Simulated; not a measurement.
# WC (Qusongite, P-6m2): cost and accuracy of phonon frequencies, part 3 of 3

Wanted: the same phonon run on WC (Qusongite, P-6m2) at several levels of theory.

DFT PBEsol, scalar-relativistic, plane waves, PAW; PAW set soft_1 (the session's first sound run).

So far, highest optical mode at the zone centre (no LO-TO term) (cm⁻¹): step 4 (phonons at this level, cutoff 420 eV, spin none, PBEsol, PAW; PAW set soft_1) 616; step 6 (LDA, PAW; PAW set soft_1, cell volume -1.5 %) 627; step 8 (PBE, PAW; PAW set soft_1, cell volume +2.3 %) 598.

## Step 10: Phonons at this level, cutoff 420 eV, spin none (run 4)

Level of this step: DFT PBE+D3(BJ), scalar-relativistic, plane waves, PAW; PAW set soft_1.

Phonons at this level's own cell.

Input file input.yaml:

```yaml
crystal:
  lattice:
    - [2.9020624767, 0.0, 0.0]
    - [-1.4510312383, 2.5132598282, 0.0]
    - [0.0, 0.0, 2.8330242436]
  atoms:
    - { symbol: W, position: [0.0, 0.0, 0.0] }
    - { symbol: C, position: [0.6666666667, 0.3333333333, 0.5] }
kpoints:
  mp_grid: { grid: [18, 18, 16] }
hamiltonian:
  xc: pbe
  dispersion: d3bj
  pseudopotentials: { kind: paw, paw: { folder: soft_1 } }
scf:
  occupations: { method: methfessel_paxton, width: 0.2 }
output:
  eigenvalues: true
phonons:
  method: dfpt
```

Launch:

```bash
> dft run input.yaml --threads 4 --pin off --max-ram 16384MiB --backend cpu --events-out ev --progress --plain --runs-dir out
```

Numbers of over 12 decimals in the logs are rounded to 6 here.

Output:

```text
[...]
Crystal: 2 atoms, lattice volume = 20.663 Å³
Basis set: ecut = 420 eV, 405 PW (Γ), exchange–correlation on 40×40×40 points (8 copies of the dense FFT grid, shifted against one another)
Bands: 13, of which v1, the nominal top of the filled ones, is band 9 counted from 1 (8 counted from 0)
Symmetry: 12 space group operations
k-points: 819 of 5184 (irreducible under 4 space group operations, time reversal used)
[...]
ASR residual: 2.728e-5 → 0.000e0 eV/Å²; symmetrization residual: 4.578e-7 eV/Å²
  pairwise dispersion correction: d3bj (s6 = 1.0, s8 = 0.7875, a1 = 0.4289, a2_bohr = 4.4407), with the weights of each atom's references fixed at the reference crystal's, and the forces and stress that the weights' published response gives there kept as a pressure on the atom's counted neighbours (hamiltonian.dispersion)
  ASR residual per site (eV/Å²): 1.96e-5 2.73e-5
  Γ frequencies (cm⁻¹): 0.00 0.00 0.00 591.37 615.44 615.44
[...]
[key lines of the parts left out:]
SCF converged after 9 iterations
Free energy (F): -10638.076264 eV
Fermi energy:    20.546085 eV
```

Run time: 23 s. Hardware: 4 threads of Arm Neoverse V2, shared host; peak memory 0.88 GiB.

Patterns of degenerate modes are one choice out of their space. The modes at Γ (shares of kinetic energy by element, %):

```
mode  frequency (cm⁻¹)  symmetry  W %  C %
   1               0.0  acoustic   94    6
   2               0.0  acoustic   94    6
   3               0.0  acoustic   94    6
   4             591.4      A2''    6   94
   5             615.4        E'    6   94
   6             615.4        E'    6   94
```

The highest optical mode at the zone centre (no LO-TO term) is 615.4 cm⁻¹, -0.8 cm⁻¹ against the base run, at a volume +0.4 % from the base. Acoustic zeros apart, the lowest mode solved is real, 591 cm⁻¹.

## Step 11: Relaxation at the next level, cutoff 500 eV, spin none

The meta-GGA r2SCAN uses the kinetic energy density and often gives cells nearer experiment than a GGA. The cell is relaxed at this level first, starting from the base cell; the level goes from PBEsol, PAW; PAW set soft_1 to r2SCAN, PAW; PAW set soft_1, with a cutoff of 500 eV.

This step: DFT r2SCAN, scalar-relativistic, plane waves, PAW; PAW set soft_1.

Input file input.yaml:

```yaml
crystal:
  lattice:
    - [2.8985956679, 0.0, 0.0]
    - [-1.4492978339, 2.5102574837, 0.0]
    - [0.0, 0.0, 2.8280965508]
  atoms:
    - { symbol: W, position: [0.0, 0.0, 0.0] }
    - { symbol: C, position: [0.6666666667, 0.3333333333, 0.5] }
kpoints:
  mp_grid: { grid: [18, 18, 16] }
hamiltonian:
  xc: r2scan
  pseudopotentials: { kind: paw, paw: { folder: soft_1 } }
scf:
  occupations: { method: methfessel_paxton, width: 0.2 }
output:
  forces: true
  stress: true
  eigenvalues: true
relax:
  adjacent_minimum: "off"
  f_tol: 0.001
  max_steps: 60
  cell: { stress_tol: 0.01 }
```

Output:

```text
[...]
Crystal: 2 atoms, lattice volume = 20.578 Å³
Basis set: ecut = 500 eV, 527 PW (Γ), exchange–correlation on 96×96×96 points (64 copies of the dense FFT grid, shifted against one another)
Bands: 13, of which v1, the nominal top of the filled ones, is band 9 counted from 1 (8 counted from 0)
Symmetry: 12 space group operations
[...]
k-points: 333 of 5184 (time reversal used)
[...]
k-point 332: bands = [... 5 lower, 12.8332, 14.6122, 18.5168, 19.5120, 24.7835, 26.8463, 28.1210, 29.9648]
--- Relaxed structure (4 steps of the walk, 4 accepted, 1 SCFs on fresh bases) ---
[...]
cell:  # Å, volume = 20.8398 Å³
    - [2.912471, -2.900562791742238e-11, 0]
    - [-1.456236, 2.522274, 0]
    - [0, 0, 2.836866]
  atoms:
    - { symbol: W, position: [-3.700743415524894e-17, 0, 0.0] }
    - { symbol: C, position: [0.666667, 0.333333, 0.500000] }
[key lines of the parts left out:]
SCF converged after 6 iterations
Free energy (F): -10650.278372 eV
Fermi energy:    20.230148 eV
P = ⅓ Tr σ = -0.0049 GPa (-0.049 kbar)
```

Run time: 23 s. Hardware: 4 threads; peak memory 0.52 GiB; 87 s of CPU time.

Step by step:

```csv
step,energy less that of the first step (eV),largest force component (eV/Å),pressure (GPa),volume (Å³)
1,0.0000,0.0000,5.18,20.58
2,-0.0009,0.0000,-2.89,21.01
3,-0.0041,0.0000,-0.20,20.85
4,-0.0041,0.0000,0.00,20.84
5*,-0.0042,0.0000,0.00,20.84
```

Relaxation steps marked * repeat the geometry before them on a plane-wave basis chosen anew for their cell, so energy and pressure can jump there.

The run keeps the 12 symmetry operations that it works with, so distortions that break them were not tested.

```
conventional cell, symmetrised  before  after  change
                         a (Å)   2.899  2.912  +0.5 %
                         b (Å)   2.899  2.912  +0.5 %
                         c (Å)   2.828  2.837  +0.3 %
              volume (Å³/atom)   10.29  10.42  +1.3 %
```

Final coordinates:

```xyz
2
Lattice="2.9125 0.0000 0.0000 -1.4562 2.5223 0.0000 0.0000 0.0000 2.8369" Properties=species:S:1:pos:R:3 pbc="T T T"
W     0.0000    0.0000    0.0000
C     1.4562    0.8408    1.4184
```

The volume is 10.42 Å³/atom, +1.3 % against the base level.

The cell grew by 1.3 % in volume.

## Step 12: Phonons at this level, cutoff 500 eV, spin none

Phonons at this level's own cell.

input.yaml, the sections that differ from step 11:

```yaml
crystal:
  lattice:
    - [2.9124714041, 0.0, 0.0]
    - [-1.456235702, 2.5222742237, 0.0]
    - [0.0, 0.0, 2.8368656262]
  atoms:
    - { symbol: W, position: [0.0, 0.0, 0.0] }
    - { symbol: C, position: [0.6666666667, 0.3333333333, 0.5] }
output:
  eigenvalues: true
phonons:
  method: dfpt
# kpoints, hamiltonian, scf: as in step 11
# relax: removed
```

Output:

```text
[...]
Crystal: 2 atoms, lattice volume = 20.840 Å³
Basis set: ecut = 500 eV, 539 PW (Γ), exchange–correlation on 120×120×120 points (125 copies of the dense FFT grid, shifted against one another)
Bands: 13, of which v1, the nominal top of the filled ones, is band 9 counted from 1 (8 counted from 0)
Symmetry: 12 space group operations
k-points: 1379 of 5184 (irreducible under 2 space group operations, time reversal used)
[...]
k-point 2: bands = [... 5 lower, 15.5203, 16.9286, 16.9286, 20.3594, 22.5169, 22.5169, 26.7090, 26.7090]
  k-point 1378: bands = [... 5 lower, 13.4668, 16.1374, 16.8262, 19.5928, 21.6552, 23.2951, 25.2167, 28.8299]
[...]
ASR residual: 1.002e-3 → 0.000e0 eV/Å²; symmetrization residual: 1.728e-6 eV/Å²
  ASR residual per site (eV/Å²): 6.99e-5 1.00e-3
  Γ frequencies (cm⁻¹): 0.00 0.00 0.00 569.27 614.52 614.52
[...]
[key lines of the parts left out:]
SCF converged after 9 iterations
Free energy (F): -10650.278380 eV
Fermi energy:    20.230150 eV
```

Elapsed: 2.4 min, on 4 threads; peak memory 1.7 GiB; 9.3 min of CPU time.

The highest optical mode at the zone centre (no LO-TO term) is 614.5 cm⁻¹, -1.8 cm⁻¹ against the base run, at a volume +1.3 % from the base. Acoustic zeros apart, the lowest mode solved is real, 569 cm⁻¹.

## Step 13: Relaxation at the next level, cutoff 420 eV, spin spin-orbit

PBE is the common GGA; it tends to give cells a little large. Spin-orbit coupling is switched on, since it can soften modes where heavy elements set the states near the gap or the Fermi level. The cell is relaxed at this level first, starting from the base cell; the level goes from PBEsol, PAW; PAW set soft_1 to PBE+SOC, PAW; PAW set soft_1. More than one thing changes, so a shift can't be laid on one alone.

This step: DFT PBE, spin-orbit coupling, plane waves, PAW; PAW set soft_1.

Input file input.yaml:

```yaml
crystal:
  lattice:
    - [2.8985956679, 0.0, 0.0]
    - [-1.4492978339, 2.5102574837, 0.0]
    - [0.0, 0.0, 2.8280965508]
  atoms:
    - { symbol: W, position: [0.0, 0.0, 0.0] }
    - { symbol: C, position: [0.6666666667, 0.3333333333, 0.5] }
kpoints:
  mp_grid: { grid: [18, 18, 16] }
hamiltonian:
  xc: pbe
  pseudopotentials: { kind: paw_fr, paw: { folder: soft_1 } }
scf:
  occupations: { method: methfessel_paxton, width: 0.2 }
output:
  forces: true
  stress: true
  eigenvalues: true
magnetization:
  noncollinear: true
  spin_orbit: true
relax:
  adjacent_minimum: "off"
  f_tol: 0.001
  max_steps: 60
  cell: { stress_tol: 0.01 }
```

Output:

```text
[...]
non-collinear run that drives no moment, with spin-orbit: no starting moment large enough to seed its density (crystal.atoms[].spin), no starting occupations that ask for one, no magnetisation constraint and no magnetic field, so the semilocal B_xc is pinned to zero
Crystal: 2 atoms, lattice volume = 20.578 Å³
[...]
--- Relaxed structure (6 steps of the walk, 6 accepted, 2 SCFs on fresh bases) ---
[...]
cell:  # Å, volume = 21.0401 Å³
    - [2.921267, -2.9093221383791475e-11, 0]
    - [-1.460633, 2.529891, 0]
    - [0, 0.0, 2.846914]
  atoms:
    - { symbol: W, position: [-3.700743415524894e-17, 0, 0] }
    - { symbol: C, position: [0.666667, 0.333333, 0.500000] }
[key lines of the parts left out:]
SCF converged after 6 iterations
Magnetization: |M| = 0.0000 μB,  M = (+0.0000, +0.0000, +0.0000) μB
Free energy (F): -10661.796153 eV
Fermi energy:    20.135004 eV
P = ⅓ Tr σ = 0.0009 GPa (0.009 kbar)
```

Elapsed: 70 s, on 4 threads; peak memory 0.69 GiB.

The volume is 10.52 Å³/atom, +2.2 % against the base level.

## Step 14: Phonons at this level, cutoff 420 eV, spin spin-orbit

Phonons at this level's own cell.

input.yaml, the sections that differ from step 13:

```yaml
crystal:
  lattice:
    - [2.9212668804, 0.0, 0.0]
    - [-1.4606334402, 2.5298913297, 0.0]
    - [0.0, 0.0, 2.8469144742]
  atoms:
    - { symbol: W, position: [0.0, 0.0, 0.0] }
    - { symbol: C, position: [0.6666666667, 0.3333333333, 0.5] }
output:
  eigenvalues: true
phonons:
  method: dfpt
# kpoints, hamiltonian, scf, magnetization: as in step 13
# relax: removed
```

Output:

```text
[...]
Crystal: 2 atoms, lattice volume = 21.040 Å³
Basis set: ecut = 420 eV, 405 PW (Γ), exchange–correlation on 40×40×40 points (8 copies of the dense FFT grid, shifted against one another)
Bands: 26, of which v1, the nominal top of the filled ones, is band 18 counted from 1 (17 counted from 0)
Symmetry: 12 space group operations + 12 with time reversal
[...]
k-point 2: bands = [... 14 lower, 17.1507, 17.1507, 20.2019, 20.2019, 22.1631, 22.1673, 22.1673, 22.6159, ... 4 higher]
  k-point 818: bands = [... 14 lower, 17.9270, 18.1271, 18.8568, 19.0339, 24.9269, 25.0242, 25.2407, 25.6677, ... 4 higher]
[...]
ASR residual: 9.222e-5 → 0.000e0 eV/Å²; symmetrization residual: 1.662e-6 eV/Å²
  ASR residual per site (eV/Å²): 8.98e-5 9.22e-5
  Γ frequencies (cm⁻¹): 0.00 0.00 0.00 567.55 600.06 600.06
[...]
[key lines of the parts left out:]
SCF converged after 9 iterations
Magnetization: |M| = 0.0000 μB,  M = (+0.0000, +0.0000, +0.0000) μB
Free energy (F): -10661.796153 eV
Fermi energy:    20.135005 eV
```

Run time: 1.8 min. Hardware: 4 threads; peak memory 2.6 GiB; 6.6 min of CPU time.

The highest optical mode at the zone centre (no LO-TO term) is 600.1 cm⁻¹, -16.2 cm⁻¹ against the base run, at a volume +2.2 % from the base. Acoustic zeros apart, the lowest mode solved is real, 568 cm⁻¹.

## Step 15: The series together

Times are for 4 threads of Arm Neoverse V2, shared host. The runs compared:

```
no.                            level  highest optical mode at the zone centre (no LO-TO term) (cm⁻¹)  volume per atom (Å³)  lowest optical zone-centre mode (cm⁻¹)     time  memory (GiB)
  1      PBEsol, PAW; PAW set soft_1                                                           616.3                 10.29                                   592.2     23 s          0.88
  2         LDA, PAW; PAW set soft_1                                                           626.6                 10.13                                   601.3     21 s          0.86
  3         PBE, PAW; PAW set soft_1                                                           597.6                 10.53                                   567.2     25 s          0.89
  4  PBE+D3(BJ), PAW; PAW set soft_1                                                           615.4                 10.33                                   591.4     23 s          0.88
  5      r2SCAN, PAW; PAW set soft_1                                                           614.5                 10.42                                   569.3  2.4 min           1.7
  6     PBE+SOC, PAW; PAW set soft_1                                                           600.1                 10.52                                   567.5  1.8 min           2.6
```

## Step 16: The ladder

All rungs together, with their cost.

Cost is the CPU time of the rung's last relaxation and its phonon run. Ladder, by row:

```csv
level,volume (Å³/atom),gap on mesh (eV),highest optical mode at Γ (cm⁻¹),"lowest solved mode, acoustic zeros apart (cm⁻¹)",highest frequency (cm⁻¹),zero-point energy (eV/cell),mean ε∞,core-minutes
"PBEsol, PAW; PAW set soft_1",10.29,0,616.3,592.2,–,–,–,1.9
"LDA, PAW; PAW set soft_1",10.13,0,626.6,601.3,–,–,–,2.4
"PBE, PAW; PAW set soft_1",10.53,0,597.6,567.2,–,–,–,2.6
"PBE+D3(BJ), PAW; PAW set soft_1",10.33,0,615.4,591.4,–,–,–,2.2
"r2SCAN, PAW; PAW set soft_1",10.42,0,614.5,569.3,–,–,–,10.8
"PBE+SOC, PAW; PAW set soft_1",10.52,0,600.1,567.5,–,–,–,11.1
```

## Step 17: What came out

```
highest optical mode at the zone centre (no LO-TO term), PBEsol, PAW; PAW set soft_1     : 616 cm⁻¹
highest optical mode at the zone centre (no LO-TO term), LDA, PAW; PAW set soft_1        : 627 cm⁻¹
highest optical mode at the zone centre (no LO-TO term), PBE, PAW; PAW set soft_1        : 598 cm⁻¹
highest optical mode at the zone centre (no LO-TO term), PBE+D3(BJ), PAW; PAW set soft_1 : 615 cm⁻¹
highest optical mode at the zone centre (no LO-TO term), r2SCAN, PAW; PAW set soft_1     : 615 cm⁻¹
highest optical mode at the zone centre (no LO-TO term), PBE+SOC, PAW; PAW set soft_1    : 600 cm⁻¹
```

**Reading.** By the CPU time of the phonon run, the cheapest rung within 2 % of the dearest one (r2SCAN, PAW; PAW set soft_1, 615 cm⁻¹) in this frequency is LDA, PAW; PAW set soft_1 (627 cm⁻¹). Cost alone does not say which rung is right; that takes a measurement or a higher method. Across the rungs the highest optical mode at the zone centre (no LO-TO term) spans 598 cm⁻¹ (PBE, PAW; PAW set soft_1) to 627 cm⁻¹ (LDA, PAW; PAW set soft_1), a spread of 4.7 % of the base value, while the cell spans 10.13 (LDA, PAW; PAW set soft_1) to 10.53 Å³/atom (PBE, PAW; PAW set soft_1). Rung by rung, a larger cell goes with a softer mode, which suggests that volume drives much of the spread. The phonon runs cost from 79 s (LDA, PAW; PAW set soft_1) to 9.3 min (r2SCAN, PAW; PAW set soft_1) of CPU time. The lowest optical mode at Γ spans 567 cm⁻¹ (PBE, PAW; PAW set soft_1) to 601 cm⁻¹ (LDA, PAW; PAW set soft_1). With no gap, or one that is small against the smearing, the frequencies hang on the k mesh and the smearing, most of all near Kohn anomalies. The PAW files were made for PBE and serve the other functionals too. In the phonons the program treats the change of the C6 weights of the dispersion term with coordination only in part. These are harmonic frequencies at zero temperature: anharmonic shifts, linewidths and thermal expansion are left out.

[Logs are printed without paths, hosts, clocks, repeated set-up lines and the standing remarks that a program may print on its own settings, such as how far it seeks lower states.]

[Hosts, paths, dates, database ids (printed as entryN), source tags and the programs' standing remarks are cut or masked in the printed files.]
